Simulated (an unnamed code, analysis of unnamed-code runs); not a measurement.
# Na_Mo in Na2MoO4 (Fd-3m), charge −5, part 2 of 2

One charge state (−5) of a antisite in Na2MoO4 (Fd-3m), run in a cell of 56 host atoms with 1 Mo taken out and 1 Na put in.

unnamed code; plane-wave PAW DFT, PBEsol; relaxation and single points of a defect supercell at fixed charge in a uniform background.

So far: The structure; Relaxation, PBEsol.

**3. Levels and charges at this geometry**

Level of this step: plane-wave PAW DFT, PBEsol; single point of a charged defect supercell on the structure relaxed with PBEsol; PAW set soft_1 (unnamed code).

This run also reports how far each state near the gap is spread, and the spin density at the nuclei.

Contents of qm5_M2.point/input.yaml:

```yaml
crystal:
  checkpoint: "../qm5_M2.relax_smeared.run"
  host: checkpoint
total_charge: -5
basis:
  ecutwfc: 420
  xc_grid: 2
hamiltonian:
  xc: pbesol
  pseudopotentials: { kind: paw, paw: { folder: soft_1 }, xc_functional: pbe }
kpoints:
  mp_grid: { grid: [1, 1, 1] }
magnetization:
  spin_polarized: true
  initial_magnetization: 2
  spin_locking: { lock_magnetization: hard }
scf:
  occupations: { method: fermi_dirac, width: 0.01 }
  max_iter: 60
output:
  forces: true
  eigenvalues: true
  charged_corrections:
    epsilon: 2.94
    static_epsilon: 6.43
    defect_position: [0.5, 0.5, 0.5]
  eigenstates: { localisation: true }
  populations: true
  efg: {}
  band_densities: [{ bands: [v1, v1] }, { bands: [c1, c1] }]
  write_density: true
  write_potential: true
  volumetric_format: npy
checkpoint:
  read: "../qm5_M2.relax_smeared.run"
  write: "../qm5_M2.point.run"
  compress: false
  write_wavefunctions: false
  write_every: 100000
```

The run is started by

```console
> dft run input.yaml --threads 4 --pin off --max-ram 7536MiB --backend cpu --events-out ev --progress --plain --runs-dir out
```

Numbers of over 12 decimals in the logs are rounded to 6 here.

The log of the run:

```text
[...]
crystal.checkpoint: the structure is that of <dir>, a `relax` run, at its step 8: its result, under pbesol at a charge of -5 e; 56 atoms read, 0 with a starting moment; crystal.structure_sha256 for this input is
Mo: output.efg is read without spin–orbit coupling, which moves field gradients at and beside such atoms by some per cent and up to a factor of two; PAW files take it under magnetization.noncollinear and magnetization.spin_orbit
[...]
Crystal: 56 atoms, lattice volume = 750.087 Å³
Basis set: ecut = 420 eV, 14771 PW (Γ), exchange–correlation on 128×128×128 points (8 copies of the dense FFT grid, shifted against one another)
Bands: 281, of which v1, the nominal top of the filled ones, is band 224 counted from 1 (223 counted from 0)
Symmetry: 1 space group operations
[...]
k-points: 1
[...]
Stability of the state it starts from, as read at its close in the collinear treatment: not read negative (Ritz values of 1 − χ₀K, real part plus size of imaginary part, from 0.28 to 0.60, by its mixing steps under no symmetry); [...]
Starting moments: Σ|m| = 2 μB on 56 of 56 sites; this step starts from the density that it was given
[...]
SCF iter   1: F=—  HF=-77308.177365 eV  |F-HF|=—  |Δ(HF+E_count)|=         —  Δρ=2.03e-6 (↑3.23e-7 ↓2.03e-6)  dr2=4.88e-8  dr2_m=7.30e-9  M=2.000 μB ∫|m|=2.124 μB  β_m=0.30  ethr=3.44e-11  ⟨swp⟩=3.0  Hψ=908  notcnv=0
[...]
SCF iter   3: F=-77308.177365 eV  HF=-77308.177365 eV  |F-HF|=1.19e-8  |Δ(HF+E_count)|=   1.54e-8  Δρ=1.12e-6 (↑1.87e-7 ↓1.12e-6)  dr2=1.45e-8  dr2_m=2.21e-9  M=2.000 μB ∫|m|=2.124 μB  ethr=1.09e-11  ⟨swp⟩=5.0  Hψ=2266  notcnv=0
SCF 1 converged in 3 iterations: F = -77308.177365 eV  dr2 = 1.45e-8
[...]
SCF converged after 3 iterations
[...]
Magnetization: 2.0000 μB (225.0000 up, 223.0000 down)
Absolute magnetization: 2.1289 μB (∫|ρ↑−ρ↓|, with the PAW one-centre terms)
[...]
Per-site moments (μB) at R_I (Å): [(0.000588976, 0.961449), (0.00143206, 0.866836), (0.0014814, 0.865019), [... 53 left out ...]
Free energy (F): -77308.177365 eV
[...]
Internal energy: -77308.146235 eV  (E = F + TS)
E sigma→0 (E₀):  -77308.161800 eV
Entropy (-TS):   -0.031130 eV (-0.556 meV/atom)
Fermi energy:    7.241243 (↑ 7.755863, ↓ 6.727282) eV
[...]
--- Forces (eV/Å), atoms counted from 1 ---
  atom   1  Na    -0.00022357     0.00047436    -0.00009657
  atom   2  Na     0.00005685     0.00076106     0.00053476
  [... 4 atoms left out ...]
  atom   7  Na    -0.00075108    -0.00006346    -0.00001721
  [... 3 atoms left out ...]
  atom  11  Na    -0.00031528    -0.00000553     0.00015108
  [... 2 atoms left out ...]
  atom  14  Na     0.00021937     0.00021578     0.00057930
  [... 1 atom left out ...]
  atom  16  Na    -0.00030876     0.00040717     0.00007322
  [... 3 atoms left out ...]
  atom  20  Na     0.00016137    -0.00013839    -0.00008490
  [... 9 atoms left out ...]
  atom  30  O      0.00069178    -0.00069836    -0.00102457
  [... 5 atoms left out ...]
  atom  36  O      0.00029653     0.00010435    -0.00018701
  [... 2 atoms left out ...]
  atom  39  O      0.00021240    -0.00011544     0.00011467
  [... 9 atoms left out ...]
  atom  49  O      0.00007490    -0.00028565    -0.00007532
  [... 7 atoms left out ...]
  max |Σ_I F_I| component: 2.09e-5 eV/Å
--- PAW observables at the nuclei: V_zz in 10²¹ V/m², potentials from the cell's mean, atoms counted from 1 ---
  [... 2 lines on atoms farther from the defect left out ...]
  atom   2  Na V_zz =    -2.313537   η = 0.3662   by run symmetry: allowed
            electrostatic potential = -978.871879 V   contact ρ = 5895.944671 e/Å³   contact ρ_s (e/Å³): all electrons +0.032297, valence +0.033441
  [... 8 lines on atoms farther from the defect left out ...]
  atom   7  Na V_zz =    -2.311727   η = 0.3665   by run symmetry: allowed
[...]
atom  11  Na V_zz =    -2.308875   η = 0.3669   by run symmetry: allowed
[...]
atom  14  Na V_zz =    -2.313916   η = 0.3661   by run symmetry: allowed
[...]
atom  16  Na V_zz =    -2.309990   η = 0.3666   by run symmetry: allowed
[...]
atom  20  Na V_zz =    +0.004819   η = 0.3437   by run symmetry: allowed
[...]
atom  30  O  V_zz =    +5.573257   η = 0.1175   by run symmetry: allowed
[...]
atom  36  O  V_zz =    +5.566207   η = 0.1221   by run symmetry: allowed
[...]
atom  39  O  V_zz =    +5.573493   η = 0.1209   by run symmetry: allowed
[...]
atom  49  O  V_zz =    +5.573300   η = 0.1204   by run symmetry: allowed
[...]
--- Charged-cell corrections in eV (Makov–Payne, q = -5.000 e, ε = 2.940 of the electrons, 6.430 with the ions) ---
[...]
E_corr1          = +19.118279  (monopole, q²α_M/2εL)
  F Makov-Payne    = n/a  (the rows are of the electrons' constant alone; dft place-levels tells what screens the charge)
[...]
--- Band table (eV) ---
[...]
--- Löwdin populations: 56 sites ---
  site symbol       q [e]    m [muB]
     0     Na      8.2819    -0.0003
     1     Na      8.3003    -0.0006
  [... 4 atoms left out ...]
     6     Na      8.3003    -0.0006
  [... 3 atoms left out ...]
    10     Na      8.3003    -0.0006
  [... 2 atoms left out ...]
    13     Na      8.3003    -0.0006
  [... 1 atom left out ...]
    15     Na      8.3003    -0.0006
  [... 3 atoms left out ...]
    19     Na      8.3255    -0.0070
  [... 9 atoms left out ...]
    29      O      7.1565     0.2673
  [... 5 atoms left out ...]
    35      O      7.1562     0.2678
  [... 2 atoms left out ...]
    38      O      7.1562     0.2678
  [... 9 atoms left out ...]
    48      O      7.1563     0.2677
  [... 7 atoms left out ...]
  spilling = 0.005340 (of n_electrons = 448.000000)
--- Band densities, each state counted as filled ---
  window                                       electrons  max residual (eV)  cut levels
  bands: [v1, v1]                    1.000000 + 1.000000             5.0e-9           1
  bands: [c1, c1]                    1.000000 + 1.000000             3.4e-7           0
```

Elapsed: 17 s, on 4 threads of Arm Neoverse V2, shared host; peak memory 1.4 GiB; 62 s of CPU time.

From eigenstates.tsv, first k-point; energies on the run's zero. The participation number counts the atoms that a state is spread over, of 56; bands count from 0.

```csv
spin,band,energy (eV),occupation,participation,largest share on,share
down,218,6.667,1.00,5.5,O39,0.21
down,219,6.667,1.00,5.1,O49,0.27
down,220,6.667,1.00,5.1,O30,0.27
down,221,6.690,0.98,5.2,O36,0.22
down,222,6.727,0.52,5.3,O36,0.23
down,223,6.727,0.51,5.3,O49,0.23
down,224,7.869,0.00,16.7,Mo17,0.10
down,225,7.875,0.00,16.8,Mo18,0.12
down,226,7.905,0.00,11.8,Mo22,0.14
down,227,7.909,0.00,11.8,Mo23,0.14
down,228,7.910,0.00,11.8,Mo22,0.14
up,220,6.472,1.00,5.2,O36,0.23
up,221,6.482,1.00,5.1,O49,0.27
up,222,6.483,1.00,4.9,O36,0.32
up,223,6.485,1.00,5.2,O30,0.28
up,224,7.755,0.52,16.5,Mo18,0.14
up,225,7.758,0.45,16.6,Mo17,0.11
up,226,7.800,0.01,11.6,Mo22,0.16
up,227,7.800,0.01,11.6,Mo21,0.16
up,228,7.802,0.01,11.9,Mo23,0.14
up,229,7.974,0.00,9.4,Mo18,0.19
up,230,8.036,0.00,13.4,Mo19,0.18
```

Valence electrons by atom (Löwdin), nearest atoms first, with the excess over far atoms of the same element, which can also hold differences between inequivalent host sites (the log counts sites from 0):

```csv
atom,distance from the centre (Å),electrons,excess
Na20,0.01,8.326,0.044
O39,2.20,7.156,0.425
O36,2.20,7.156,0.425
O30,2.20,7.156,0.426
O49,2.22,7.156,0.425
Na14,3.70,8.300,0.018
Na7,3.70,8.300,0.018
Na11,3.70,8.300,0.018
```

The largest moments in the atoms' spheres: O39 0.22, O36 0.22, O49 0.22, O30 0.22, Mo23 0.06, Mo24 0.06 μB.

Contact couplings A = (2/3) μ0 ge μB gN μN ρs / (2S h), for each element's most abundant magnetic isotope:

```csv
atom,isotope,distance from the centre (Å),contact spin density (e/Å³),A (MHz)
Na20,23Na,0.01,-0.0743,-6.5
Mo23,95Mo,3.97,-0.286,6.2
Mo24,95Mo,3.96,-0.286,6.2
Mo22,95Mo,3.97,-0.286,6.2
Mo21,95Mo,3.97,-0.284,6.2
Mo18,95Mo,6.42,-0.240,5.2
Mo19,95Mo,6.42,-0.207,4.5
Mo17,95Mo,6.42,-0.206,4.5
Na9,23Na,3.71,0.0327,2.9
Na14,23Na,3.70,0.0326,2.9
```

Spin density in the ac plane at fractional y = 0.500, through the centre, with atoms of Mo and Na within 0.45 Å of it.

Ten even steps from '_' (-0.002 e/Å³) to '@' (0.065 e/Å³), each cell a mean:
```
**++==..____________________________________--++==
@@::____________________________________________++
--..____________________________________________::
__________________________________________________
__________________________________________________
__________________________________________________
__________________________________________________
__________________________________________________
__________________________________________________
__________________________________________________
__________________________________________________
__________________________________________________
__________________________________________________
__________________________________________________
__________________________________________________
__________________________________________________
__________________________________________________
__________________________________________________
__________________________________________________
__________________________________________________
..______________________________________________..
##::____________________________________________==
@@::..______________________________________..::++
++%%##::__________________________________..==@@**
```
Columns run along a (9.1 Å), rows up along c (9.1 Å). Atoms in or near the plane, at fractional coordinates: Mo at (0.00, 0.00), Na at (0.50, 0.50).

Valence density in the ac plane at fractional y = 0.500, through the centre, with atoms of Mo and Na within 0.45 Å of it. It is the smooth field of the valence electrons, not physical close to the nuclei.

Ten steps, logarithmic in the rise over the least value, from '_' (0 e/Å³) to '@' (20 e/Å³), each cell a mean:
```
##**==..__________________________________..::++##
++==--....________________________________..::--++
::::::....________________________________....::::
........__________________________________........
__________________________________________________
__________________________________________________
__________________________________________________
__________________________________________________
__________________________________________________
______________________..::..______________________
____________________..==##**::____________________
____________________::##@@@@++..__________________
____________________::**@@%%==____________________
______________________::==--..____________________
__________________________________________________
__________________________________________________
__________________________________________________
__________________________________________________
__________________________________________________
____..______________________________________....__
..........________________________________........
==--::....________________________________..::--==
##**--....________________________________..::==**
####==::__________________________________..--**##
```
Columns run along a (9.1 Å), rows up along c (9.1 Å). Atoms in or near the plane, at fractional coordinates: Mo at (0.00, 0.00), Na at (0.50, 0.50).

Electrostatic potential energy in the ac plane at fractional y = 0.500, through the centre, with atoms of Mo and Na within 0.45 Å of it. With pseudopotentials it is smooth inside the atoms' cores, unlike the true potential.

Ten even steps from '0' (-39 eV) to '9' (12 eV), each cell a mean:
```
0037999999888889999998600
0268999998888888899998741
6788999998888888899999876
8899999998899998999999988
9999999999999999999999999
9999999999999999999999999
9999999999999999999999999
9999999999999999999999999
9988999999999999999998889
9888999999988899999998889
9888999999851279999999888
9889999999710049999999888
9889999999820059999999888
9888999999975689999998888
9888999999999999999998889
9989999999999999999999899
9999999999999999999999999
9999999999999999999999999
9999999999999999999999999
9999999999999999999999999
7889999998889988899999888
3578999998888888899999863
0048999999888888999998620
0027899999999999999998500
```
Columns run along a (9.1 Å; values clipped at the 3rd and 97th percentile), rows up along c (9.1 Å). Atoms in or near the plane, at fractional coordinates: Mo at (0.00, 0.00), Na at (0.50, 0.50).

**4. Outcome**

- charge: −5
- total moment: 2.00 μB, locked in the input
- energy over the lowest state of this charge, uncorrected: 0.76 eV
- energy gained in the first finished relaxation of this state as set up: 6.59 eV, from the randomly displaced start
- largest displacement from the ideal sites: 0.43 Å
- neighbours of Na20: O 2.21, O 2.21, O 2.21, O 2.21, Na 3.70, Na 3.70, Na 3.70, Na 3.70, Na 3.70, Na 3.70, Na 3.70, Na 3.70, Na 3.72, Na 3.72 Å
- move of Na20 off its site: 0.00 Å
- states at the filling edge: filled in part
- largest moment in an atom's sphere: 0.22 μB on O39; 3 others come within a tenth of that

**Reading.** At charge −5 the cell relaxes by 6.59 eV from its start (a figure that depends in part on that start) in its first finished relaxation; after the last one (PBEsol) atoms stand up to 0.43 Å from the ideal sites. Another run of this charge, with another spin or start, lies 0.76 eV lower under PBEsol at the zone centre alone, so this is not the ground state. The energy fell by 6.592 eV from the randomly displaced start; against the sites as typed, O30 ends farthest off, by 0.43 Å, once the mean shift is taken out. Under PBEsol at the zone centre alone, some levels at the filling edge are filled in part, under a smearing of 0.01 eV. Keep in mind: sampling at the zone centre alone can move energies of charged and open-shell states by tenths of an eV or more in cells of this size; PBEsol makes the gap too small and tends to spread out bound carriers.

[Logs are printed without paths, hosts, clocks, repeated set-up lines and the standing remarks that a program may print on its own settings, such as how far it seeks lower states.]

[Hosts, paths, dates, database ids (printed as entryN), source tags and the programs' standing remarks are cut or masked in the printed files.]

[A defect's name tells the site on which it was built; relaxed atoms can leave that site.]

[For some hosts the program warned that the k-mesh of the response run may be too coarse for force constants and the static dielectric constant; such warnings are not shown here.]
